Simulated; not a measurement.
# Optical spectrum of Lu2CF2 (model structure), level by level

How far do the settings move the optical read-outs of Lu2CF2 (model structure)? The structure is a model built here, which may or may not match a known phase.

Calculated with an electronic-structure code; DFT, PBE, plane-wave PAW, default files, scalar-relativistic, independent-particle optical response without local fields.

Most raw output is cut from this account.

## (1) The starting structure

The cell holds 5 atoms: 2 Lu, 2 F and 1 C. Cell: a = 3.143 Å, b = 3.143 Å, c = 34.341 Å, α = 90.0°, β = 90.0°, γ = 60.0°. All Cl replaced by F in a single layer of Lu2CCl2. Vacuum lies along c. The height across the vacuum is the one that the program set for its solve, not the one typed.

## (2) Relaxation

Spectra hang on bond lengths, so the cell is first brought to its minimum.

This step: DFT, PBE, plane-wave PAW, default files, scalar-relativistic, relaxation.

Input file input.yaml:

```yaml
crystal:
  lattice:
    - [3.14258269, 0.0, 0.0]
    - [1.57129134, 2.72155644, 0.0]
    - [0.0, 0.0, 22.01544177]
  atoms:
    - { symbol: Lu, position: [0.66666667, 0.66666667, 0.55127201] }
    - { symbol: Lu, position: [0.33333333, 0.33333333, 0.44872799] }
    - { symbol: F, position: [0.66666667, 0.66666667, 0.38030197] }
    - { symbol: F, position: [0.33333333, 0.33333333, 0.61969803] }
    - { symbol: C, position: [0.0, 0.0, 0.5] }
  periodic: [true, true, false]
kpoints:
  mp_grid: { grid: [10, 10, 1] }
scf:
  occupations: { method: fermi_dirac, width: 0.05 }
hamiltonian:
  xc: pbe
  pseudopotentials: { kind: paw }
output:
  forces: true
  stress: true
relax:
  f_tol: 0.02
  max_steps: 50
  cell: {}
```

Run with:

```bash
$ dft run input.yaml --threads 4 --pin off --max-ram 8192MiB --backend cpu --events-out ev --progress --plain --runs-dir out
```

Wall time 20 s (4 threads of Intel Xeon 6975P-C (Granite Rapids), shared host); peak memory 0.84 GiB.

With the open boundary the program solves in a cell lengthened to 34.3 Å along the normal; volumes below are of that cell.

Relaxation path:

```csv
step,energy less that of the first step (eV),largest force component (eV/Å),volume (Å³)
1,0.0000,9.2200,293.71
2,-2.3194,0.9622,301.24
3,-3.0656,0.5715,330.91
4,-3.2747,0.1781,348.94
5,-3.2828,0.0209,351.48
6,-3.2827,0.0010,351.76
7*,-3.4222,0.0142,351.76
8,-3.4349,0.0209,358.63
9,-3.4344,0.0215,360.11
10,-3.4344,0.0006,360.03
11*,-3.4398,0.0005,360.03
```

Relaxation steps marked * repeat the geometry before them on a plane-wave basis chosen anew for their cell, so energy and pressure can jump there.

The run keeps the 12 symmetry operations that it works with, so distortions that break them were not tested.

```csv
cell as run,before,after,change
a (Å),3.143,3.479,+10.7 %
b (Å),3.143,3.479,+10.7 %
```

The atoms that moved most (Å, along periodic axes as changes of fractional coordinates times the final cell, across vacuum about the mean position):

```csv
atom,dx,dy,dz,length
Lu2,0.000,0.000,-0.193,0.193
Lu1,0.000,0.000,0.193,0.193
F4,0.000,0.000,-0.122,0.122
F3,0.000,0.000,0.122,0.122
```

The relaxed structure:

```xyz
5
Lattice="3.4794 0.0000 0.0000 1.7397 3.0132 0.0000 0.0000 0.0000 34.3408" Properties=species:S:1:pos:R:3
Lu    3.4794    2.0088   12.3294
Lu    1.7397    1.0044    9.6861
F     3.4794    2.0088    8.4942
F     1.7397    1.0044   13.5213
C     0.0000    0.0000   11.0077
```

The relaxation ends with a largest force component of 4.8e-4 eV/Å.

## (3) Spectrum

With the density converged, the vertical transitions are summed over the zone.

This step: DFT, PBE, plane-wave PAW, default files, scalar-relativistic, independent-particle optical response without local fields.

Input file input.yaml:

```yaml
crystal:
  lattice:
    - [3.4793540077, 3.2e-09, 0.0]
    - [1.7396770011, 3.013208961, 0.0]
    - [0.0, 0.0, 20.03]
  atoms:
    - { symbol: Lu, position: [0.6666666667, 0.6666666667, 0.5659825011] }
    - { symbol: Lu, position: [0.3333333333, 0.3333333333, 0.4340174989] }
    - { symbol: F, position: [0.6666666667, 0.6666666667, 0.3745112026] }
    - { symbol: F, position: [0.3333333333, 0.3333333333, 0.6254887974] }
    - { symbol: C, position: [0.0, 0.0, 0.5] }
kpoints:
  mp_grid: { grid: [9, 9, 1] }
scf:
  occupations: { method: fixed }
hamiltonian:
  xc: pbe
  pseudopotentials: { kind: paw }
output:
  optics:
    e_range: [0, 12]
    de: 0.05
    sigma: 0.1
    nscf_kmesh: { grid: [12, 12, 1] }
    bands: { spectra_wanted_up_to: 12 }
```

The job ended after 16 s (4 threads; peak memory 1.2 GiB; 59 s of CPU time).

Numbers from this step:

| Quantity | Value |
| --- | --- |
| static polarisability along x | 4.433 Å |
| onset (0.5 % absorbance, or the direct gap if higher) | 1.446 eV |
| strongest absorbance peak | 9.334 eV |
| peak absorbance | 19.26 % |
| least direct gap on the mesh | 1.446 eV |
| bands summed | 71 |
| spectra valid up to | 16.39 eV |
| program's estimate of the k-sum error in Im epsilon | 0.07 % |
| electrons in the f-sum | 26.27 |

The absorbance of the free sheet, E ∥ x or y has structure finer than the step of the table below, so its rows give means over 0.25 eV, whole bins alone (the curve runs from 0 to 12 eV). Peaks (eV: height): 2.900: 6.90, 3.500: 6.74, 6.850: 14.9, 9.350: 19.2.

The absorbance of the free sheet, E ∥ x or y by photon energy; means over each step:

```csv
photon energy (eV),"absorbance of the free sheet, E ∥ x or y (%)"
1.00,0
1.25,0.226
1.50,4.83
1.75,6.06
2.00,5.41
2.25,5.05
2.50,4.83
2.75,5.88
3.00,5.51
3.25,3.10
3.50,5.96
3.75,4.33
4.00,3.27
4.25,2.97
4.50,3.07
4.75,3.10
5.00,5.65
5.25,5.07
5.50,4.74
5.75,5.95
6.00,6.33
6.25,6.19
6.50,5.89
6.75,10.5
7.00,12.7
7.25,12.5
7.50,11.2
7.75,11.1
8.00,10.8
8.25,9.44
8.50,8.77
8.75,11.0
9.00,14.6
9.25,17.6
9.50,15.8
9.75,12.6
10.00,11.7
10.25,12.2
10.50,11.7
10.75,11.4
11.00,9.98
11.25,9.00
11.50,7.81
11.75,7.90
```

## (4) Biaxial strain, x -2.0 %, y -2.0 %

Deforming the cell changes overlaps and with them gaps and oscillator strengths.

input.yaml, as its differences from that of step 3:

```diff
@@ -2,4 +2,4 @@
   lattice:
-    - [3.4793540077, 3.2e-09, 0.0]
-    - [1.7396770011, 3.013208961, 0.0]
+    - [3.4097669275, 3.1e-09, 0.0]
+    - [1.7048834611, 2.9529447818, 0.0]
     - [0.0, 0.0, 20.03]
```

The job ended after 14 s (4 threads; peak memory 1.2 GiB).

Numbers from this step:

```
static polarisability along x                         : 4.858 Å
onset (0.5 % absorbance, or the direct gap if higher) : 1.307 eV
strongest absorbance peak                             : 9.768 eV
peak absorbance                                       : 18.69 %
least direct gap on the mesh                          : 1.307 eV
bands summed                                          : 70
spectra valid up to                                   : 16.72 eV
program's estimate of the k-sum error in Im epsilon   : 0.08 %
electrons in the f-sum                                : 26.37
```

The atoms keep their fractional positions in the strained cell; they aren't relaxed.

The absorbance of the free sheet has structure finer than the step of the table below, so its rows give means over 0.25 eV, whole bins alone (the curve runs from 0 to 12 eV). Peaks (eV: height): base run 2.900: 6.90, 3.500: 6.74, 6.850: 14.9, 9.350: 19.2; biaxial strain, x -2.0 %, y -2.0 % 1.450: 6.91, 3.500: 6.48, 7.100: 14.5, 9.750: 18.6.

The runs together. Absorbance of the free sheet against photon energy; means over each step:

```csv
photon energy (eV),base run (%),"biaxial strain, x -2.0 %, y -2.0 % (%)"
0.75,0,0
1.00,0,0.00694
1.25,0.226,2.30
1.50,4.83,6.54
1.75,6.06,5.60
2.00,5.41,5.05
2.25,5.05,4.71
2.50,4.83,4.45
2.75,5.88,5.01
3.00,5.51,5.28
3.25,3.10,3.35
3.50,5.96,5.84
3.75,4.33,4.32
4.00,3.27,3.23
4.25,2.97,2.95
4.50,3.07,2.95
4.75,3.10,3.08
5.00,5.65,4.36
5.25,5.07,5.34
5.50,4.74,4.70
5.75,5.95,5.06
6.00,6.33,6.23
6.25,6.19,6.33
6.50,5.89,6.57
6.75,10.5,6.41
7.00,12.7,12.2
7.25,12.5,13.1
7.50,11.2,11.3
7.75,11.1,10.8
8.00,10.8,11.2
8.25,9.44,10.9
8.50,8.77,10.0
8.75,11.0,9.54
9.00,14.6,11.0
9.25,17.6,14.2
9.50,15.8,15.2
9.75,12.6,17.6
10.00,11.7,14.1
10.25,12.2,12.1
10.50,11.7,12.0
10.75,11.4,12.6
11.00,9.98,12.1
11.25,9.00,11.0
11.50,7.81,10.0
11.75,7.90,9.17
```

The static polarisability goes from 4.43 to 4.86 Å, the least direct gap goes from 1.45 to 1.31 eV, the onset goes from 1.45 to 1.31 eV and the strongest peak goes from 9.33 to 9.77 eV, at about the same cost.

## (5) Spin-orbit coupling

Does spin-orbit coupling matter here? It needs spinor wave functions, so it costs several times more.

This step: DFT, PBE, plane-wave PAW, default files, with spin-orbit coupling, independent-particle optical response without local fields.

input.yaml, as its differences from that of step 4:

```diff
@@ -2,4 +2,4 @@
   lattice:
-    - [3.4097669275, 3.1e-09, 0.0]
-    - [1.7048834611, 2.9529447818, 0.0]
+    - [3.4793540077, 3.2e-09, 0.0]
+    - [1.7396770011, 3.013208961, 0.0]
     - [0.0, 0.0, 20.03]
@@ -17,3 +17,6 @@
   xc: pbe
-  pseudopotentials: { kind: paw }
+  pseudopotentials: { kind: paw_fr }
+magnetization:
+  noncollinear: true
+  spin_orbit: true
 output:
```

Elapsed: 2.6 min, on 4 threads; peak memory 2.4 GiB; 7.9 min of CPU time.

Read-outs, printed or worked out from the files:

| Item | Value |
| --- | --- |
| static polarisability along x | 4.477 Å |
| onset (0.5 % absorbance, or the direct gap if higher) | 1.417 eV |
| strongest absorbance peak | 9.325 eV |
| peak absorbance | 18.21 % |
| least direct gap on the mesh | 1.417 eV |
| bands summed | 140 |
| spectra valid up to | 16.37 eV |
| program's estimate of the k-sum error in Im epsilon | 0.06 % |
| electrons in the f-sum | 26.12 |

The absorbance of the free sheet has structure finer than the step of the table below, so its rows give means over 0.5 eV, whole bins alone (the curve runs from 0 to 12 eV). Peaks (eV: height): base run 2.90: 6.90, 3.50: 6.74, 6.85: 14.9, 9.35: 19.2; spin-orbit coupling 2.90: 6.89, 3.45: 6.35, 6.85: 13.8, 9.35: 18.1.

The runs together. Table of absorbance of the free sheet by photon energy; means over each step:

```csv
photon energy (eV),base run (%),spin-orbit coupling (%)
0.5,0,0
1.0,0.00117,0.00381
1.5,4.11,4.31
2.0,5.44,5.32
2.5,5.00,5.06
3.0,5.05,4.97
3.5,5.03,5.02
4.0,3.35,3.41
4.5,3.02,3.17
5.0,4.97,4.97
5.5,4.90,4.73
6.0,6.39,6.24
6.5,6.40,6.76
7.0,13.0,12.5
7.5,11.3,11.3
8.0,10.6,10.7
8.5,9.21,9.68
9.0,14.4,14.6
9.5,15.9,14.9
10.0,11.8,12.0
10.5,11.9,12.0
11.0,10.1,9.79
11.5,8.05,8.87
```

The static polarisability goes from 4.43 to 4.48 Å, the least direct gap goes from 1.45 to 1.42 eV, the onset goes from 1.45 to 1.42 eV and the strongest peak stays at 9.33 eV, at 9.8 times the base run's time.

## (6) Cost and result

Times are for 4 threads of Intel Xeon 6975P-C (Granite Rapids), shared host. The series side by side:

```csv
no.,run,static polarisability along x (Å),"onset (0.5 % absorbance, or the direct gap if higher) (eV)",strongest absorbance peak (eV),time,memory (GiB)
1,spectrum,4.433,1.446,9.334,16 s,1.2
2,"biaxial strain, x -2.0 %, y -2.0 %",4.858,1.307,9.768,14 s,1.2
3,spin-orbit coupling,4.477,1.417,9.325,2.6 min,2.4
```

## (7) Summary of results

| Quantity | Value |
| --- | --- |
| static polarisability along x | 4.43 Å |
| onset (0.5 % absorbance, or the direct gap if higher) | 1.45 eV |
| strongest absorbance peak | 9.33 eV |
| peak absorbance | 19.3 % |

What this shows: The static polarisability moves most in “biaxial strain, x -2.0 %, y -2.0 %” (+10 %). It changes by under 1 % in “spin-orbit coupling”. Lines 0.1 eV wide carry a tail of absorption under the direct gap, past the threshold already at 1.34 eV. Across the runs of step 6 the static polarisability along x runs from 4.43 Å (spectrum) to 4.86 Å (biaxial strain, x -2.0 %, y -2.0 %), while the wall time spans a factor of 11. Excitons and phonon-assisted transitions are missing, and so are local fields; PBE gaps are as a rule too small, which pulls the onset down and the polarisability up. In the base run ε includes the program's bounded estimate of what the bands above those summed add. Spin-orbit coupling is left out of the base run although heavy atoms are present. In the base run the cell is 20.0 Å high, and the in-plane polarisability is (ε − 1) times that height over 4π; a run in another cell uses its own height.

[Logs are printed without paths, hosts, clocks, repeated set-up lines and the standing remarks that a program may print on its own settings, such as how far it seeks lower states.]

[Hosts, paths, dates, database ids (printed as entryN), source tags and the programs' standing remarks are cut or masked in the printed files.]
